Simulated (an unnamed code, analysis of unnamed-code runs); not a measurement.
# V_F (F centre) in LiF (Fm-3m), charge 0, part 2 of 2

How does the lattice of LiF (Fm-3m) respond to V_F (F centre) at charge 0, and which states lie at the filling edge? The model is a cell of 64 host atoms with 1 F taken out.

unnamed code; plane-wave PAW DFT, PBEsol; relaxation and single points of a defect supercell.

So far: Set-up; Relaxing the atoms, PBEsol.

## 3. Levels and charges at this geometry

Level of this step: plane-wave PAW DFT, PBEsol; single point of a neutral defect supercell on the structure relaxed with PBEsol (unnamed code).

This run also reports how far each state near the gap is spread, and the spin density at the nuclei.

File q0_M1.point/input.yaml:

```yaml
crystal:
  checkpoint: "../q0_M1.relax_smeared.run"
  host: checkpoint
basis:
  ecutwfc: 420
  xc_grid: 2
hamiltonian:
  xc: pbesol
kpoints:
  mp_grid: { grid: [1, 1, 1] }
magnetization:
  spin_polarized: true
  initial_magnetization: 1
  spin_locking: { lock_magnetization: hard }
scf:
  occupations: { method: fermi_dirac, width: 0.01 }
  max_iter: 60
output:
  forces: true
  eigenvalues: true
  charged_corrections:
    epsilon: 2.09
    static_epsilon: 9.0
    defect_position: [0.25, 0.5, 0.5]
  eigenstates: { localisation: true }
  populations: true
  efg: {}
  band_densities: [{ bands: [v1, v1] }, { bands: [c1, c1] }]
  write_density: true
  write_potential: true
  volumetric_format: npy
checkpoint:
  read: "../q0_M1.relax_smeared.run"
  write: "../q0_M1.point.run"
  compress: false
  write_wavefunctions: false
  write_every: 100000
```

Launch:

```
$ dft run input.yaml --threads 4 --pin off --max-ram 7536MiB --backend cpu --events-out ev --progress --plain --runs-dir out
```

Numbers of over 12 decimals in the logs are rounded to 6 here.

Log:

```text
[...]
Warning: at least one further symmetry operation maps every atom of the structure, as the run holds it, onto an atom to within 2.09e-5 (fractional), and is not used: no operation is sought that the atoms, as the run holds them, miss by more than 2.00e-5, [...]
crystal.checkpoint: the structure is that of <dir>, a `relax` run, at its step 5: its result, under pbesol at a charge of 0 e; 63 atoms read, 0 with a starting moment; crystal.structure_sha256 for this input is
[...]
Crystal: 63 atoms, lattice volume = 514.921 Å³
Basis set: ecut = 420 eV, 10059 PW (Γ), exchange–correlation on 108×108×108 points (8 copies of the dense FFT grid, shifted against one another)
Bands: 220, of which v1, the nominal top of the filled ones, is band 157 counted from 1 (156 counted from 0)
Symmetry: 1 space group operations
[...]
k-points: 1
[...]
Starting moments: Σ|m| = 1 μB on 63 of 63 sites; this step starts from the density that it was given
[...]
SCF iter   1: F=—  HF=-31404.975432 eV  |F-HF|=—  |Δ(HF+E_count)|=         —  Δρ=1.08e-6 (↑1.03e-6 ↓1.08e-6)  dr2=1.36e-8  dr2_m=3.17e-11  M=1.000 μB ∫|m|=1.013 μB  β_m=0.30  ethr=1.37e-11  ⟨swp⟩=4.0  Hψ=1046  notcnv=0
[...]
SCF iter   2: F=-31404.975432 eV  HF=-31404.975432 eV  |F-HF|=7.04e-9  |Δ(HF+E_count)|=   5.67e-9  Δρ=8.02e-7 (↑7.70e-7 ↓8.02e-7)  dr2=8.16e-9  dr2_m=1.76e-11  M=1.000 μB ∫|m|=1.013 μB  ethr=4.33e-12  ⟨swp⟩=5.0  Hψ=1520  notcnv=0
SCF 1 converged in 2 iterations: F = -31404.975432 eV  dr2 = 8.16e-9
[...]
SCF converged after 2 iterations
Magnetization: 1.0000 μB (157.0000 up, 156.0000 down)
Absolute magnetization: 1.0131 μB (∫|ρ↑−ρ↓|, with the PAW one-centre terms)
[...]
Per-site moments (μB) at R_I (Å): [(0.000101663, 0.825616), (0.000215333, 0.825665), (0.000402098, 0.822571), [... 60 left out ...]
Free energy (F): -31404.975432 eV
[...]
Internal energy: -31404.975432 eV  (E = F + TS)
E sigma→0 (E₀):  -31404.975432 eV
Fermi energy:    7.680068 (↑ 8.503072, ↓ 4.703208) eV
[...]
--- Forces (eV/Å), atoms counted from 1 ---
  atom   1  Li     0.00011597     0.00014410     0.00020598
  atom   2  Li     0.00029699     0.00048937     0.00067328
  [... 9 atoms left out ...]
  atom  12  Li     0.00005960     0.00113784     0.00033371
  [... 6 atoms left out ...]
  atom  19  Li    -0.00017472     0.00007583     0.00106506
  [... 4 atoms left out ...]
  atom  24  F     -0.00022144     0.00081845    -0.00073754
  atom  25  Li     0.00092092     0.00024679     0.00012994
  [... 1 atom left out ...]
  atom  27  Li    -0.00006987     0.00012336    -0.00122223
  atom  28  Li    -0.00020615    -0.00079040     0.00003093
  atom  29  F     -0.00110653    -0.00002578     0.00087882
  atom  30  F     -0.00090809     0.00096213    -0.00033881
  atom  31  F      0.00019164     0.00088730     0.00083576
  [... 24 atoms left out ...]
  atom  56  Li    -0.00083926     0.00003097     0.00022525
  [... 7 atoms left out ...]
  max |Σ_I F_I| component: 9.59e-4 eV/Å
--- PAW observables at the nuclei: V_zz in 10²¹ V/m², potentials from the cell's mean, atoms counted from 1 ---
  [... 22 lines on atoms farther from the defect left out ...]
  atom  12  Li V_zz =    -0.019816   η = 0.0017   by run symmetry: allowed
            electrostatic potential = -166.482917 V   contact ρ = 92.993113 e/Å³   contact ρ_s (e/Å³): all electrons +0.143784, valence +0.141676
  [... 12 lines on atoms farther from the defect left out ...]
  atom  19  Li V_zz =    -0.019849   η = 0.0010   by run symmetry: allowed
[...]
atom  24  F  V_zz =    +0.145216   η = 0.8538   by run symmetry: allowed
[...]
atom  25  Li V_zz =    -0.019829   η = 0.0010   by run symmetry: allowed
[...]
atom  27  Li V_zz =    -0.019795   η = 0.0018   by run symmetry: allowed
[...]
atom  28  Li V_zz =    -0.019808   η = 0.0027   by run symmetry: allowed
[...]
atom  29  F  V_zz =    +0.145466   η = 0.8531   by run symmetry: allowed
[...]
atom  30  F  V_zz =    +0.145406   η = 0.8511   by run symmetry: allowed
[...]
atom  31  F  V_zz =    +0.145293   η = 0.8551   by run symmetry: allowed
[...]
atom  56  Li V_zz =    -0.019787   η = 0.0015   by run symmetry: allowed
[...]
--- Band table (eV) ---
[...]
--- Löwdin populations: 63 sites ---
  site symbol       q [e]    m [muB]
     0     Li      2.2235     0.0015
     1     Li      2.2233     0.0017
  [... 9 atoms left out ...]
    11     Li      2.2923     0.0973
  [... 6 atoms left out ...]
    18     Li      2.2923     0.0973
  [... 4 atoms left out ...]
    23      F      7.7199     0.0085
    24     Li      2.2923     0.0973
  [... 1 atom left out ...]
    26     Li      2.2923     0.0973
    27     Li      2.2923     0.0973
    28      F      7.7199     0.0085
    29      F      7.7199     0.0085
    30      F      7.7199     0.0085
  [... 24 atoms left out ...]
    55     Li      2.2923     0.0973
  [... 7 atoms left out ...]
  spilling = 0.006863 (of n_electrons = 313.000000)
--- Band densities, each state counted as filled ---
  window                                       electrons  max residual (eV)  cut levels
  bands: [v1, v1]                    1.000000 + 1.000000             6.7e-5           0
  bands: [c1, c1]                    1.000000 + 1.000000             3.0e-5           0
```

Run time: 4.4 s. Hardware: 4 threads of AMD EPYC 9R45, shared host; peak memory 0.91 GiB; 16 s of CPU time.

From eigenstates.tsv, first k-point; energies on the run's zero. The participation number counts the atoms that a state is spread over, of 63; bands count from 0.

```csv
spin,band,energy (eV),occupation,participation,largest share on,share
down,150,0.650,1.00,20.1,F6,0.06
down,151,0.650,1.00,20.3,F37,0.06
down,152,0.650,1.00,17.9,F47,0.06
down,153,0.848,1.00,32.8,F39,0.04
down,154,0.848,1.00,32.8,F47,0.04
down,155,0.848,1.00,32.9,F22,0.04
down,156,8.548,0.00,12.6,Li12,0.11
down,157,10.317,0.00,57.2,Li12,0.03
down,158,11.578,0.00,54.5,Li35,0.02
down,159,11.578,0.00,45.9,F5,0.03
down,160,11.578,0.00,54.4,Li35,0.02
up,151,0.646,1.00,17.5,F6,0.08
up,152,0.646,1.00,17.5,F47,0.07
up,153,0.844,1.00,32.7,F39,0.04
up,154,0.844,1.00,32.7,F47,0.04
up,155,0.844,1.00,32.8,F22,0.04
up,156,6.812,1.00,9.8,Li12,0.13
up,157,10.194,0.00,60.9,F15,0.02
up,158,11.369,0.00,17.7,Li19,0.13
up,159,11.369,0.00,17.7,Li12,0.13
up,160,11.369,0.00,18.0,Li25,0.13
up,161,11.543,0.00,55.4,Li18,0.02
```

Under PBEsol at the zone centre alone, the highest filled state is spin up, spread over 10 of 63 atoms, and the lowest empty one, 1.74 eV above it, is spin down, spread over 13 of 63 atoms.

Valence electrons by atom (Löwdin), nearest atoms first, with the excess over far atoms of the same element, which can also hold differences between inequivalent host sites (the log counts sites from 0):

| atom | distance from the centre (Å) | electrons | excess |
| --- | --- | --- | --- |
| Li28 | 2.04 | 2.292 | 0.069 |
| Li25 | 2.05 | 2.292 | 0.069 |
| Li27 | 2.05 | 2.292 | 0.069 |
| Li19 | 2.05 | 2.292 | 0.069 |
| Li56 | 2.05 | 2.292 | 0.069 |
| Li12 | 2.06 | 2.292 | 0.069 |
| F30 | 2.84 | 7.720 | 0.002 |
| F31 | 2.84 | 7.720 | 0.002 |

The atoms' spheres hold 0.19 of the 1 μB, none over 0.02 μB.

Contact couplings A = (2/3) μ0 ge μB gN μN ρs / (2S h), for each element's most abundant magnetic isotope:

```csv
atom,isotope,distance from the centre (Å),contact spin density (e/Å³),A (MHz)
F21,19F,2.84,0.204,127.2
F30,19F,2.84,0.204,127.2
F24,19F,2.84,0.204,127.2
F45,19F,2.85,0.204,127.2
F60,19F,2.85,0.204,127.2
F8,19F,2.85,0.204,127.2
F61,19F,2.84,0.204,127.2
F16,19F,2.85,0.204,127.1
F52,19F,2.85,0.204,127.1
F14,19F,2.85,0.204,127.1
```

Spin density in the ac plane at fractional y = 0.500, through the centre, with atoms of Li and F within 0.45 Å of it.

Ten even steps from '_' (-0.001 e/Å³) to '@' (0.089 e/Å³), each cell a mean:
```
____________________________________________
____________________________________________
____________________________________________
____________________________________________
__________..________________________________
--..________________::..____________________
..____....::::..______..____________________
____..::==++==--::__________________________
__..::==**####++--::________________________
__..==**%%@@%%##++--________________________
__::==##@@@@@@%%**--....__________________..
__..==##%%@@@@%%**--..______________________
__..--++##%%%%**==::________________________
____::--++****==--..________________________
______..::----::..__________________________
--..______..________::::____________________
....______..________....____________________
____________________________________________
____________________________________________
____________________________________________
____________________________________________
____________________________________________
```
Columns run along a (8.0 Å), rows up along c (8.0 Å). Atoms in or near the plane, at fractional coordinates: Li at (0.00, 0.00), Li at (0.25, 0.24), F at (0.00, 0.25), F at (0.25, 0.00), Li at (0.99, 0.50), Li at (0.25, 0.76), F at (0.00, 0.75), Li at (0.50, 0.00), Li at (0.75, 0.25), F at (0.50, 0.25), F at (0.75, 0.00), Li at (0.51, 0.50), Li at (0.75, 0.75), F at (0.50, 0.75) and more.

Electrostatic potential energy in the ac plane at fractional y = 0.500, through the centre, with atoms of Li and F within 0.45 Å of it. With pseudopotentials it is smooth inside the atoms' cores, unlike the true potential.

Ten even steps from '_' (-39 eV) to '@' (9 eV), each cell a mean:
```
--++%%@@==__..##@@##==--++%%@@--__..**@@##==
##%%@@@@%%**##@@@@@@####%%@@@@%%**##@@@@@@##
@@@@@@@@@@@@@@@@@@@@@@@@@@@@@@@@@@@@@@@@@@@@
++%%@@@@%%****%%@@@@**++%%@@@@%%**##%%@@@@**
__--%%%%++::--##@@##..__--%%%%++--==##@@##..
__::%%%%++::--##@@**____::%%%%++::--**@@**__
::**@@@@##++**%%@@%%==::++@@@@##++++%%@@%%--
@@@@@@@@@@%%@@@@@@@@@@@@@@@@@@@@%%%%@@@@@@@@
%%@@@@@@@@@@@@@@@@@@%%%%%%@@@@@@%%@@@@@@@@%%
==##@@@@@@@@@@@@@@%%**==**%%@@**::--%%@@%%++
::++%%@@@@@@@@@@@@##--..==%%%%::____++@@**::
--**%%@@@@@@@@@@@@%%==--++%%@@--__..**@@##--
##%%@@@@@@@@@@@@@@@@##**%%@@@@%%****@@@@%%##
@@@@@@@@@@@@@@@@@@@@@@@@@@@@@@@@@@@@@@@@@@@@
**%%@@@@%%####@@@@@@##**%%@@@@%%####%%@@@@##
__--@@%%**--==##@@##..__--%%%%++--==##@@##..
__::%%%%++..::**@@**____::%%%%++..--**@@**__
::**@@@@**==++%%@@%%==::++@@@@##++++%%@@%%--
%%@@@@@@%%%%%%@@@@@@@@%%@@@@@@@@%%%%@@@@@@%%
%%@@@@@@@@%%%%@@@@@@%%%%@@@@@@@@%%%%@@@@@@%%
==##@@@@**::--%%@@%%++==**@@@@**::--%%@@%%++
..==%%%%::____++@@##--..==%%%%::____++@@##--
```
Columns run along a (8.0 Å; values clipped at the 3rd and 97th percentile), rows up along c (8.0 Å). Atoms in or near the plane, at fractional coordinates: Li at (0.00, 0.00), Li at (0.25, 0.24), F at (0.00, 0.25), F at (0.25, 0.00), Li at (0.99, 0.50), Li at (0.25, 0.76), F at (0.00, 0.75), Li at (0.50, 0.00), Li at (0.75, 0.25), F at (0.50, 0.25), F at (0.75, 0.00), Li at (0.51, 0.50), Li at (0.75, 0.75), F at (0.50, 0.75) and more.

Valence density in the ac plane at fractional y = 0.500, through the centre, with atoms of Li and F within 0.45 Å of it. It is the smooth field of the valence electrons, not physical close to the nuclei.

Values in units of 1e0 e/Å³, 12 rows by 16 columns, each cell a mean:
```
2.0 0.2 0.4 3.0 4.6 1.0 0.1 1.1 2.0 0.2 0.4 3.1 4.6 1.0 0.1 1.1
0.6 0.2 0.1 0.2 0.3 0.1 0.1 0.4 0.6 0.2 0.1 0.2 0.3 0.1 0.1 0.4
7.4 1.5 0.2 2.2 4.1 0.4 0.5 4.8 7.5 1.5 0.2 2.1 3.8 0.4 0.6 4.9
4.5 1.0 0.1 0.9 1.7 0.2 0.4 3.0 4.6 1.0 0.2 1.1 2.0 0.2 0.4 3.0
0.3 0.1 0.1 0.1 0.1 0.1 0.1 0.2 0.3 0.1 0.1 0.4 0.6 0.2 0.1 0.2
3.4 0.2 0.1 0.1 0.1 0.1 0.1 1.7 4.0 0.4 0.6 4.8 7.3 1.5 0.2 2.4
1.9 0.2 0.1 0.1 0.1 0.1 0.1 0.9 2.2 0.3 0.4 3.1 4.7 1.0 0.2 1.3
0.6 0.2 0.1 0.1 0.1 0.1 0.1 0.4 0.6 0.2 0.1 0.2 0.3 0.1 0.1 0.4
7.2 1.5 0.2 1.8 3.4 0.3 0.5 4.7 7.3 1.4 0.2 2.0 3.7 0.4 0.6 4.8
4.7 1.0 0.1 1.3 2.4 0.2 0.4 3.1 4.8 1.0 0.2 1.2 2.1 0.2 0.4 3.2
0.3 0.1 0.1 0.5 0.6 0.2 0.1 0.2 0.3 0.1 0.1 0.5 0.6 0.2 0.1 0.2
3.8 0.4 0.6 4.8 7.4 1.5 0.2 2.0 3.9 0.3 0.6 4.8 7.3 1.5 0.2 2.1
```
Columns run along a (8.0 Å), rows up along c (8.0 Å). Atoms in or near the plane, at fractional coordinates: Li at (0.00, 0.00), Li at (0.25, 0.24), F at (0.00, 0.25), F at (0.25, 0.00), Li at (0.99, 0.50), Li at (0.25, 0.76), F at (0.00, 0.75), Li at (0.50, 0.00), Li at (0.75, 0.25), F at (0.50, 0.25), F at (0.75, 0.00), Li at (0.51, 0.50), Li at (0.75, 0.75), F at (0.50, 0.75) and more.

From the caveats of place-levels on the PBEsol run of this state at the zone centre alone, each cut to its opening words:

- charge 0 (1 μB): its only k-point is the zone centre, where a defect's energies can be off by tenths of an eV or more
- charge 0 (1 μB): flagged: stability check not made

## 4. What came out

```
charge                                                                 : 0
total moment                                                           : 1.00 μB, locked in the input
energy gained in the first finished relaxation of this state as set up : 0.35 eV, from the randomly displaced start
largest displacement from the ideal sites                              : 0.05 Å
atoms nearest to the centre                                            : Li 2.04, Li 2.05, Li 2.05, Li 2.05, Li 2.05, Li 2.06 Å
highest filled state at the first k-point                              : spin up, spread over 10 of 63 atoms
lowest empty state at the first k-point                                : 1.74 eV above it, spin down, spread over 13 of 63 atoms
largest contact hyperfine coupling                                     : 127 MHz (19F, F21)
```

**Reading.** At charge 0 the cell relaxes by 0.35 eV from its start (a figure that depends in part on that start) in its first finished relaxation; after the last one (PBEsol) atoms stand up to 0.05 Å from the ideal sites; at the first k-point the highest filled state is spread over 10 of 63 atoms and the lowest empty one lies 1.74 eV above it. place-levels (PBEsol) holds charge 0 at 1 μB. The energy fell by 0.346 eV from the randomly displaced start; against the sites as typed, Li27 ends farthest off, by 0.05 Å, once the mean shift is taken out. What this leaves open: sampling at the zone centre alone can move energies of charged and open-shell states by tenths of an eV or more in cells of this size; the images are only 8.0 Å apart; PBEsol makes the gap too small and tends to spread out bound carriers.

[Logs are printed without paths, hosts, clocks, repeated set-up lines and the standing remarks that a program may print on its own settings, such as how far it seeks lower states.]

[Hosts, paths, dates, database ids (printed as entryN), source tags and the programs' standing remarks are cut or masked in the printed files.]

[A defect's name tells the site on which it was built; relaxed atoms can leave that site.]

[For some hosts the program warned that the k-mesh of the response run may be too coarse for force constants and the static dielectric constant; such warnings are not shown here.]
